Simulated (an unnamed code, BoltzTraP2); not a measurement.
# Strain and the band edges of NaCoO2

Wanted: volume and shear deformation potentials of NaCoO2, with elastic constants from the same runs. The cell was relaxed beforehand at this level; its volume lies 13.0 % under that of the starting entry.

Main program and level: unnamed code; DFT PBEsol, scalar-relativistic, plane waves, PAW.

## Step 1: Set-up

It takes space group R3m (No. 160, trigonal). Conventional cell: a = 2.873 Å, b = 2.873 Å, c = 15.774 Å, α = 90.00°, β = 90.00°, γ = 120.00°. Nearest to Na lie 6 O at 2.30 to 2.38 Å. Co has 6 O at 1.92 to 1.93 Å nearest. Nearest to O lie 3 Co at 1.93 Å and 3 Na at 2.38 Å. Nearest to O lie 3 Co at 1.92 Å and 3 Na at 2.30 Å. Farther neighbours and most contacts between anions are not listed.

## Step 2: Tight relaxation

The runs that follow take small differences, which need a base closer to rest than an ordinary relaxation gives.

File input.yaml:

```yaml
crystal:
  lattice:
    - [1.4364440261, 0.8293313451, 5.2580198891]
    - [-1.4364440261, 0.8293313451, 5.2580198891]
    - [0.0, -1.6586626903, 5.2580198891]
  atoms:
    - { symbol: Na, position: [0.8303787558, 0.8303787558, 0.8303787558] }
    - { symbol: Co, position: [0.0008842174, 0.0008842174, 0.0008842174] }
    - { symbol: O, position: [0.6054928623, 0.6054928623, 0.6054928623] }
    - { symbol: O, position: [0.3956001645, 0.3956001645, 0.3956001645] }
kpoints:
  mp_grid: { grid: [12, 12, 12] }
hamiltonian:
  xc: pbesol
scf:
  occupations: { method: fixed }
output:
  forces: true
  stress: true
  eigenvalues: true
  write_density: true
  write_potential: true
  elf: true
  volumetric_format: npy
relax:
  adjacent_minimum: "off"
  f_tol: 0.001
  max_steps: 60
  cell: { stress_tol: 0.01 }
```

On the command line:

```sh
$ dft run input.yaml --threads 2 --pin off --max-ram 5120MiB --backend cpu --events-out ev --progress --plain --runs-dir out
```

Numbers of over 12 decimals in the logs are rounded to 6 here.

Output:

```text
[...]
cell:  # Å, volume = 37.5791 Å³
    - [1.436363, 0.829285, 5.258079]
    - [-1.436363, 0.829285, 5.258079]
    - [0, -1.658569, 5.258079]
  atoms:
    - { symbol: Na, position: [0.830379, 0.830379, 0.830379] }
    - { symbol: Co, position: [0.000879963, 0.000879963, 0.000879963] }
    - { symbol: O, position: [0.605488, 0.605488, 0.605488] }
    - { symbol: O, position: [0.395609, 0.395609, 0.395609] }
[key lines of the parts left out:]
SCF converged after 7 iterations
Free energy (F): -7690.763443 eV
Fermi energy:    11.031621 eV
P = ⅓ Tr σ = 0.0019 GPa (0.019 kbar)
```

Elapsed: 35 s, on 2 threads of Intel Xeon Platinum 8488C (Sapphire Rapids), shared host; peak memory 0.55 GiB.

This run has no spin polarisation, although Co can carry a moment.

Little changed from the start: no atom moved by 0.005 Å and no cell edge by 0.1 %.

This step gave:

| Item | Value |
| --- | --- |
| free energy | -7690.7634 eV |
| pressure | 0.001889 GPa |
| energy per atom | -1922.6909 eV |
| volume per atom | 9.395 Å³ |
| VBM k | 0.3333, -0.5, -0.5 |
| CBM k | 0.1667, 0.4167, 0.4167 |
| gap on the ground-state mesh | 0.8308 eV |
| direct gap on the ground-state mesh | 0.8927 eV |

## Step 3: Effective masses

Central differences along 13 directions give the curvature at each extremum. Two step lengths are used, which the caption names.

File input.yaml:

```yaml
crystal:
  lattice:
    - [1.4363629891, 0.8292845584, 5.2580791453]
    - [-1.4363629891, 0.8292845584, 5.2580791453]
    - [0.0, -1.6585691169, 5.2580791453]
  atoms:
    - { symbol: Na, position: [0.8303788645, 0.8303788645, 0.8303788645] }
    - { symbol: Co, position: [0.000879963, 0.000879963, 0.000879963] }
    - { symbol: O, position: [0.605488323, 0.605488323, 0.605488323] }
    - { symbol: O, position: [0.3956088495, 0.3956088495, 0.3956088495] }
kpoints:
  mp_grid: { grid: [12, 12, 12] }
hamiltonian:
  xc: pbesol
scf:
  occupations: { method: gaussian, width: 0.01 }
  n_extra_bands: 10
output:
  eigenvalues: true
  eigenstates:
    kpoints:
      - [0.156376136, 0.418988097, 0.418988097]
      - [0.15820497, 0.417159263, 0.418988097]
      - [0.157432014, 0.420043975, 0.416876341]
      - [0.16307093, 0.425682891, 0.425682891]
      - [0.158415935, 0.418441534, 0.41749486]
      - [0.156922698, 0.416948298, 0.420481334]
      - [0.162403251, 0.42242885, 0.423722032]
      - [0.152935382, 0.412960982, 0.414254163]
      [... 151 more points cut here ...]
checkpoint:
  read: start.run
  write: ck
  compress: false
  write_wavefunctions: false
  write_every: 100000
```

Output:

```text
Warning: checkpoint.read: basis.xc_grid differs: saved 2, current 1 (points along each axis for each point of the dense box; where the key is left out runs that use forces, runs that use the stress, dielectric runs by a finite field, finite-displacement phonons, runs of phonons.displacement_patterns under a GGA or a meta-GGA, phonons by method: dfpt, dielectric runs by the response, runs on support functions, runs on [...]
[...]
--- Band table (eV; the first three rows and the last of 189) ---
  k-point 0: bands = [... 15 lower, 8.6772, 9.7984, 9.7984, 10.7159, 13.0815, 13.0815, 14.3200, 19.0930, ... 6 higher]
  k-point 1: bands = [... 15 lower, 8.4974, 9.9411, 10.0102, 10.7483, 12.8752, 13.0295, 14.6178, 19.4190, ... 6 higher]
  k-point 2: bands = [... 15 lower, 8.6624, 10.0565, 10.3368, 10.8040, 12.4666, 12.9176, 15.3170, 20.1843, ... 6 higher]
  k-point 188: bands = [... 15 lower, 8.7043, 9.7969, 9.7969, 10.9450, 13.0531, 13.0531, 15.8841, 17.8534, ... 6 higher]
[key lines of the parts left out:]
SCF converged after 2 iterations
Free energy (F): -7690.763439 eV
Fermi energy:    11.447032 eV
```

Wall time 8.9 s (2 threads); peak memory 0.54 GiB; 18 s of CPU time.

This step gave:

| Quantity | Value |
| --- | --- |
| gap | 0.8247 eV |
| gap on the ground-state mesh | 0.8309 eV |
| least direct gap at the extrema | 0.9031 eV |

Principal masses from central differences at 0.008 and 0.03 1/Å; none where several bands meet, where no mass tensor could be fitted or where the gap at the point is too small for a parabola. Band extrema:

| band | point | k1 | k2 | k3 | valleys in the zone | degeneracy | E - E_VBM (eV) | direct gap there (eV) | m1 (m_e) | m2 (m_e) | m3 (m_e) | DOS mass of one valley (m_e) | conductivity mass (m_e) | non-parabolicity (1/eV) |
| --- | --- | --- | --- | --- | --- | --- | --- | --- | --- | --- | --- | --- | --- | --- |
| conduction | (0.16,0.42,0.42) | 0.1564 | 0.419 | 0.419 | 6 | 1 | 0.8247 | 0.9031 | 0.639 | 1.28 | 1.46 | 1.06 | 0.99 | - |
| valence | (0.34,0.51,0.51) | 0.3436 | -0.492 | -0.492 | 6 | 1 | 0 | 1.196 | 2.12 | 4.48 | 27.6 | 6.4 | 4.11 | - |
| valence | (0,0.26,-0.26) | 0 | 0.2625 | -0.2625 | 6 | 1 | -0.1766 | 1.45 | 2.34 | 4.4 | 6.57 | 4.08 | 3.72 | - |

The refined gap is 0.825 eV, 6 meV under the value on the ground-state mesh, which misses an extremum.

## Step 4: Strained cell: uniform, +0.5 %

Uniform scaling of the cell gives the volume potentials and the stiffness against it.

The cell differs from the one that the last finished run ended in (a 5.513 → 5.541 Å, b 5.513 → 5.541 Å, c 5.513 → 5.541 Å).

File input.yaml:

```yaml
crystal:
  lattice:
    - [1.4435448041, 0.8334309812, 5.284369541]
    - [-1.4435448041, 0.8334309812, 5.284369541]
    - [0.0, -1.6668619625, 5.284369541]
  atoms:
    - { symbol: Na, position: [0.8303788645, 0.8303788645, 0.8303788645] }
    - { symbol: Co, position: [0.000879963, 0.000879963, 0.000879963] }
    - { symbol: O, position: [0.605488323, 0.605488323, 0.605488323] }
    - { symbol: O, position: [0.3956088495, 0.3956088495, 0.3956088495] }
kpoints:
  mp_grid: { grid: [9, 9, 9] }
hamiltonian:
  xc: pbesol
scf:
  occupations: { method: gaussian, width: 0.01 }
  n_extra_bands: 7
output:
  forces: true
  stress: true
  eigenvalues: true
  eigenstates:
    kpoints:
      - [-0.156376136, -0.418988097, -0.418988097]
      - [-0.418988097, -0.156376136, -0.418988097]
      - [-0.418988097, -0.418988097, -0.156376136]
      - [-0.34362618, 0.491999435, 0.491999435]
      - [0.491999435, -0.34362618, 0.491999435]
      - [0.491999435, 0.491999435, -0.34362618]
  write_potential: true
  volumetric_format: npy
relax:
  adjacent_minimum: "off"
  f_tol: 0.002
  max_steps: 30
```

Output:

```text
[...]
--- Relaxed structure (5 steps of the walk, 5 accepted, 0 SCFs on fresh bases) ---
  F+E_penalty+E_count = -7690.75962558 eV   max|allowed force component| = 1.531e-3 eV/Å
  atoms:
    - { symbol: Na, position: [0.830289, 0.830289, 0.830289] }
    - { symbol: Co, position: [0.00088698, 0.00088698, 0.00088698] }
    - { symbol: O, position: [0.605970, 0.605970, 0.605970] }
    - { symbol: O, position: [0.395210, 0.395210, 0.395210] }
[key lines of the parts left out:]
SCF converged after 6 iterations
Free energy (F): -7690.759626 eV
Fermi energy:    11.233133 eV
P = ⅓ Tr σ = -2.1571 GPa (-21.571 kbar)
```

Elapsed: 14 s, on 2 threads; peak memory 0.48 GiB.

Step by step:

| step | energy less that of the first step (eV) | largest force component (eV/Å) |
| --- | --- | --- |
| 1 | 0.0000 | 0.1360 |
| 2 | -0.0007 | 0.0696 |
| 3 | -0.0009 | 0.0029 |
| 4 | -0.0009 | 0.0030 |
| 5 | -0.0009 | 0.0015 |

The run keeps the 6 symmetry operations that it works with, so distortions that break them were not tested.

Final coordinates:

```xyz
4
Lattice="1.4435 0.8334 5.2844 -1.4435 0.8334 5.2844 0.0000 -1.6669 5.2844" Properties=species:S:1:pos:R:3 pbc="T T T"
Na    0.0000    0.0000   13.1627
Co    0.0000    0.0000    0.0141
O     0.0000    0.0000    9.6065
O     0.0000    0.0000    6.2653
```

From the run's Fermi level; bands 1 to 19 are filled. Levels at the listed points:

| k1 | k2 | k3 | band 17 (eV) | band 18 (eV) | band 19 (eV) | band 20 (eV) | band 21 (eV) | band 22 (eV) |
| --- | --- | --- | --- | --- | --- | --- | --- | --- |
| -0.1564 | -0.419 | -0.419 | -1.412 | -0.9302 | -0.5085 | 0.3735 | 1.376 | 5.278 |
| -0.419 | -0.1564 | -0.419 | -1.412 | -0.9302 | -0.5085 | 0.3735 | 1.376 | 5.278 |
| -0.419 | -0.419 | -0.1564 | -1.412 | -0.9302 | -0.5085 | 0.3735 | 1.376 | 5.278 |
| -0.3436 | 0.492 | 0.492 | -1.412 | -1.12 | -0.4238 | 0.7533 | 1.435 | 4.796 |
| 0.492 | -0.3436 | 0.492 | -1.412 | -1.12 | -0.4238 | 0.7533 | 1.435 | 4.796 |
| 0.492 | 0.492 | -0.3436 | -1.412 | -1.12 | -0.4238 | 0.7533 | 1.435 | 4.796 |

The pressure is -2.16 GPa.

From the first step to the last the energy fell by 0.001 eV, and the largest move was 0.008 Å (O3).

## Step 5: Strained cell: uniform, -0.5 %

The same strain reversed: the difference of the two runs gives the linear term.

The cell differs from the one that the last finished run ended in (a 5.541 → 5.486 Å, b 5.541 → 5.486 Å, c 5.541 → 5.486 Å).

Edit input.yaml of step 4 so:

```diff
@@ -2,5 +2,5 @@
   lattice:
-    - [1.4435448041, 0.8334309812, 5.284369541]
-    - [-1.4435448041, 0.8334309812, 5.284369541]
-    - [0.0, -1.6668619625, 5.284369541]
+    - [1.4291811742, 0.8251381356, 5.2317887496]
+    - [-1.4291811742, 0.8251381356, 5.2317887496]
+    - [0.0, -1.6502762713, 5.2317887496]
   atoms:
```

Output:

```text
[...]
Crystal: 4 atoms, lattice volume = 37.018 Å³
Basis set: ecut = 420 eV, 719 PW (Γ), FFT grids on a1−a2, a2, −a2+a3, exchange–correlation on 40×80×40 points (8 copies of the dense FFT grid, shifted against one another)
Bands: 26, of which v1, the nominal top of the filled ones, is band 19 counted from 1 (18 counted from 0)
Symmetry: 6 space group operations
[...]
--- Relaxed structure (5 steps of the walk, 5 accepted, 0 SCFs on fresh bases) ---
  F+E_penalty+E_count = -7690.75935253 eV   max|allowed force component| = 1.406e-3 eV/Å
  atoms:
    - { symbol: Na, position: [0.830461, 0.830461, 0.830461] }
    - { symbol: Co, position: [0.000874926, 0.000874926, 0.000874926] }
    - { symbol: O, position: [0.605009, 0.605009, 0.605009] }
    - { symbol: O, position: [0.396012, 0.396012, 0.396012] }
[key lines of the parts left out:]
SCF converged after 4 iterations
Free energy (F): -7690.759353 eV
Fermi energy:    11.706559 eV
P = ⅓ Tr σ = 2.3210 GPa (23.210 kbar)
```

It took 15 s on 2 threads; peak memory 0.47 GiB; 28 s of CPU time.

The steps of the relaxation:

| step | energy less that of the first step (eV) | largest force component (eV/Å) |
| --- | --- | --- |
| 1 | 0.0000 | 0.1441 |
| 2 | -0.0007 | 0.0749 |
| 3 | -0.0010 | 0.0027 |
| 4 | -0.0010 | 0.0028 |
| 5 | -0.0010 | 0.0014 |

Forces are held to the 6 operations that the run works with; a distortion that breaks them can't arise in this run.

The relaxed structure:

```cif
data_structure
_symmetry_space_group_name_H-M 'P 1'
_symmetry_Int_Tables_number 1
_cell_length_a 5.4859
_cell_length_b 5.4859
_cell_length_c 5.4859
_cell_angle_alpha 30.202
_cell_angle_beta 30.202
_cell_angle_gamma 30.202
_cell_volume 37.02
loop_
_atom_site_label
_atom_site_type_symbol
_atom_site_fract_x
_atom_site_fract_y
_atom_site_fract_z
_atom_site_occupancy
Na1 Na 0.83046 0.83046 0.83046 1
Co2 Co 0.00087 0.00087 0.00087 1
O3 O 0.60501 0.60501 0.60501 1
O4 O 0.39601 0.39601 0.39601 1
```

From the run's Fermi level; bands 1 to 19 are filled. Levels at the listed points:

| k1 | k2 | k3 | band 17 (eV) | band 18 (eV) | band 19 (eV) | band 20 (eV) | band 21 (eV) | band 22 (eV) |
| --- | --- | --- | --- | --- | --- | --- | --- | --- |
| -0.1564 | -0.419 | -0.419 | -1.481 | -0.9505 | -0.5201 | 0.4049 | 1.393 | 5.53 |
| -0.419 | -0.1564 | -0.419 | -1.481 | -0.9505 | -0.5201 | 0.4049 | 1.393 | 5.53 |
| -0.419 | -0.419 | -0.1564 | -1.481 | -0.9505 | -0.5201 | 0.4049 | 1.393 | 5.53 |
| -0.3436 | 0.492 | 0.492 | -1.466 | -1.151 | -0.448 | 0.7673 | 1.45 | 5.053 |
| 0.492 | -0.3436 | 0.492 | -1.466 | -1.151 | -0.448 | 0.7673 | 1.45 | 5.053 |
| 0.492 | 0.492 | -0.3436 | -1.466 | -1.151 | -0.448 | 0.7673 | 1.45 | 5.053 |

The pressure is 2.32 GPa.

## Step 6: Strained cell: along x, +0.5 %

A stretch along x gives the potentials and stresses for that axis.

Edit input.yaml of step 5 so:

```diff
@@ -2,5 +2,5 @@
   lattice:
-    - [1.4291811742, 0.8251381356, 5.2317887496]
-    - [-1.4291811742, 0.8251381356, 5.2317887496]
-    - [0.0, -1.6502762713, 5.2317887496]
+    - [1.4435448041, 0.8292845584, 5.2580791453]
+    - [-1.4435448041, 0.8292845584, 5.2580791453]
+    - [0.0, -1.6585691169, 5.2580791453]
   atoms:
```

Output:

```text
[...]
Crystal: 4 atoms, lattice volume = 37.767 Å³
Basis set: ecut = 420 eV, 743 PW (Γ), FFT grids on a1−a2, a2, −a2+a3, exchange–correlation on 40×80×40 points (8 copies of the dense FFT grid, shifted against one another)
Bands: 26, of which v1, the nominal top of the filled ones, is band 19 counted from 1 (18 counted from 0)
Symmetry: 2 space group operations
[...]
--- Relaxed structure (4 steps of the walk, 4 accepted, 0 SCFs on fresh bases) ---
  F+E_penalty+E_count = -7690.76251292 eV   max|allowed force component| = 7.884e-4 eV/Å
  atoms:
    - { symbol: Na, position: [0.830956, 0.830956, 0.829012] }
    - { symbol: Co, position: [0.00068282, 0.00068282, 0.00133379] }
    - { symbol: O, position: [0.605150, 0.605150, 0.606661] }
    - { symbol: O, position: [0.395568, 0.395568, 0.395350] }
[key lines of the parts left out:]
SCF converged after 6 iterations
Free energy (F): -7690.762513 eV
Fermi energy:    11.381649 eV
P = ⅓ Tr σ = -0.7831 GPa (-7.831 kbar)
```

Elapsed: 27 s, on 2 threads; peak memory 0.56 GiB; 53 s of CPU time.

Hardly anything moved in the relaxation; the energy changed by under 0.2 meV an atom.

From the run's Fermi level; bands 1 to 19 are filled. Levels at the listed points:

| k1 | k2 | k3 | band 17 (eV) | band 18 (eV) | band 19 (eV) | band 20 (eV) | band 21 (eV) | band 22 (eV) |
| --- | --- | --- | --- | --- | --- | --- | --- | --- |
| -0.1564 | -0.419 | -0.419 | -1.434 | -0.9383 | -0.5146 | 0.3796 | 1.384 | 5.376 |
| -0.419 | -0.1564 | -0.419 | -1.434 | -0.9383 | -0.5146 | 0.3796 | 1.384 | 5.376 |
| -0.419 | -0.419 | -0.1564 | -1.426 | -0.9402 | -0.5086 | 0.3922 | 1.377 | 5.384 |
| -0.3436 | 0.492 | 0.492 | -1.431 | -1.129 | -0.4299 | 0.7567 | 1.443 | 4.899 |
| 0.492 | -0.3436 | 0.492 | -1.431 | -1.129 | -0.4299 | 0.7567 | 1.443 | 4.899 |
| 0.492 | 0.492 | -0.3436 | -1.421 | -1.135 | -0.4291 | 0.7653 | 1.436 | 4.903 |

## Step 7: Strained cell: along x, -0.5 %

The opposite sign, so that central differences cancel the even orders.

Edit input.yaml of step 6 so:

```diff
@@ -2,4 +2,4 @@
   lattice:
-    - [1.4435448041, 0.8292845584, 5.2580791453]
-    - [-1.4435448041, 0.8292845584, 5.2580791453]
+    - [1.4291811742, 0.8292845584, 5.2580791453]
+    - [-1.4291811742, 0.8292845584, 5.2580791453]
     - [0.0, -1.6585691169, 5.2580791453]
```

Output:

```text
[...]
Crystal: 4 atoms, lattice volume = 37.391 Å³
Basis set: ecut = 420 eV, 735 PW (Γ), FFT grids on a1−a2, a2, −a2+a3, exchange–correlation on 40×80×40 points (8 copies of the dense FFT grid, shifted against one another)
Bands: 26, of which v1, the nominal top of the filled ones, is band 19 counted from 1 (18 counted from 0)
Symmetry: 2 space group operations
[...]
--- Relaxed structure (4 steps of the walk, 4 accepted, 0 SCFs on fresh bases) ---
  F+E_penalty+E_count = -7690.76246632 eV   max|allowed force component| = 1.229e-3 eV/Å
  atoms:
    - { symbol: Na, position: [0.829757, 0.829757, 0.831828] }
    - { symbol: Co, position: [0.00108958, 0.00108958, 0.000400923] }
    - { symbol: O, position: [0.605857, 0.605857, 0.604249] }
    - { symbol: O, position: [0.395653, 0.395653, 0.395877] }
[key lines of the parts left out:]
SCF converged after 6 iterations
Free energy (F): -7690.762466 eV
Fermi energy:    11.549639 eV
P = ⅓ Tr σ = 0.8044 GPa (8.044 kbar)
```

The job ended after 33 s (2 threads; peak memory 0.56 GiB).

Hardly anything moved in the relaxation; the energy changed by under 0.2 meV an atom.

From the run's Fermi level; bands 1 to 19 are filled. Levels at the listed points:

| k1 | k2 | k3 | band 17 (eV) | band 18 (eV) | band 19 (eV) | band 20 (eV) | band 21 (eV) | band 22 (eV) |
| --- | --- | --- | --- | --- | --- | --- | --- | --- |
| -0.1564 | -0.419 | -0.419 | -1.455 | -0.9383 | -0.5096 | 0.4023 | 1.389 | 5.435 |
| -0.419 | -0.1564 | -0.419 | -1.455 | -0.9383 | -0.5096 | 0.4023 | 1.389 | 5.435 |
| -0.419 | -0.419 | -0.1564 | -1.463 | -0.9355 | -0.5155 | 0.3898 | 1.396 | 5.426 |
| -0.3436 | 0.492 | 0.492 | -1.441 | -1.138 | -0.4377 | 0.7677 | 1.447 | 4.952 |
| 0.492 | -0.3436 | 0.492 | -1.441 | -1.138 | -0.4377 | 0.7677 | 1.447 | 4.952 |
| 0.492 | 0.492 | -0.3436 | -1.452 | -1.131 | -0.4384 | 0.7592 | 1.454 | 4.949 |

## Step 8: Strained cell: along z, +0.5 %

A stretch along z gives the potentials and stresses for that axis.

Edit input.yaml of step 7 so:

```diff
@@ -2,5 +2,5 @@
   lattice:
-    - [1.4291811742, 0.8292845584, 5.2580791453]
-    - [-1.4291811742, 0.8292845584, 5.2580791453]
-    - [0.0, -1.6585691169, 5.2580791453]
+    - [1.4363629891, 0.8292845584, 5.284369541]
+    - [-1.4363629891, 0.8292845584, 5.284369541]
+    - [0.0, -1.6585691169, 5.284369541]
   atoms:
```

Output:

```text
[...]
Crystal: 4 atoms, lattice volume = 37.767 Å³
Basis set: ecut = 420 eV, 755 PW (Γ), FFT grids on a1−a2, a2, −a2+a3, exchange–correlation on 40×80×40 points (8 copies of the dense FFT grid, shifted against one another)
Bands: 26, of which v1, the nominal top of the filled ones, is band 19 counted from 1 (18 counted from 0)
Symmetry: 6 space group operations
[...]
--- Relaxed structure (4 steps of the walk, 4 accepted, 0 SCFs on fresh bases) ---
  F+E_penalty+E_count = -7690.76268710 eV   max|allowed force component| = 5.223e-4 eV/Å
  atoms:
    - { symbol: Na, position: [0.830403, 0.830403, 0.830403] }
    - { symbol: Co, position: [0.000852876, 0.000852876, 0.000852876] }
    - { symbol: O, position: [0.605646, 0.605646, 0.605646] }
    - { symbol: O, position: [0.395454, 0.395454, 0.395454] }
[key lines of the parts left out:]
SCF converged after 4 iterations
Free energy (F): -7690.762687 eV
Fermi energy:    11.400019 eV
P = ⅓ Tr σ = -0.6378 GPa (-6.378 kbar)
```

Run time: 17 s. Hardware: 2 threads; peak memory 0.47 GiB; 32 s of CPU time.

From the run's Fermi level; bands 1 to 19 are filled. Levels at the listed points:

| k1 | k2 | k3 | band 17 (eV) | band 18 (eV) | band 19 (eV) | band 20 (eV) | band 21 (eV) | band 22 (eV) |
| --- | --- | --- | --- | --- | --- | --- | --- | --- |
| -0.1564 | -0.419 | -0.419 | -1.439 | -0.9296 | -0.5083 | 0.3865 | 1.385 | 5.329 |
| -0.419 | -0.1564 | -0.419 | -1.439 | -0.9296 | -0.5083 | 0.3865 | 1.385 | 5.329 |
| -0.419 | -0.419 | -0.1564 | -1.439 | -0.9296 | -0.5083 | 0.3865 | 1.385 | 5.329 |
| -0.3436 | 0.492 | 0.492 | -1.429 | -1.125 | -0.433 | 0.7574 | 1.443 | 4.844 |
| 0.492 | -0.3436 | 0.492 | -1.429 | -1.125 | -0.433 | 0.7574 | 1.443 | 4.844 |
| 0.492 | 0.492 | -0.3436 | -1.429 | -1.125 | -0.433 | 0.7574 | 1.443 | 4.844 |

[end of part 1 of 2]

[Launcher and loader lines and one remark on files are left out of these logs.]

[Logs are printed without paths, hosts, clocks, repeated set-up lines and the standing remarks that a program may print on its own settings, such as how far it seeks lower states.]

[Hosts, paths, dates, database ids (printed as entryN), source tags and the programs' standing remarks are cut or masked in the printed files.]
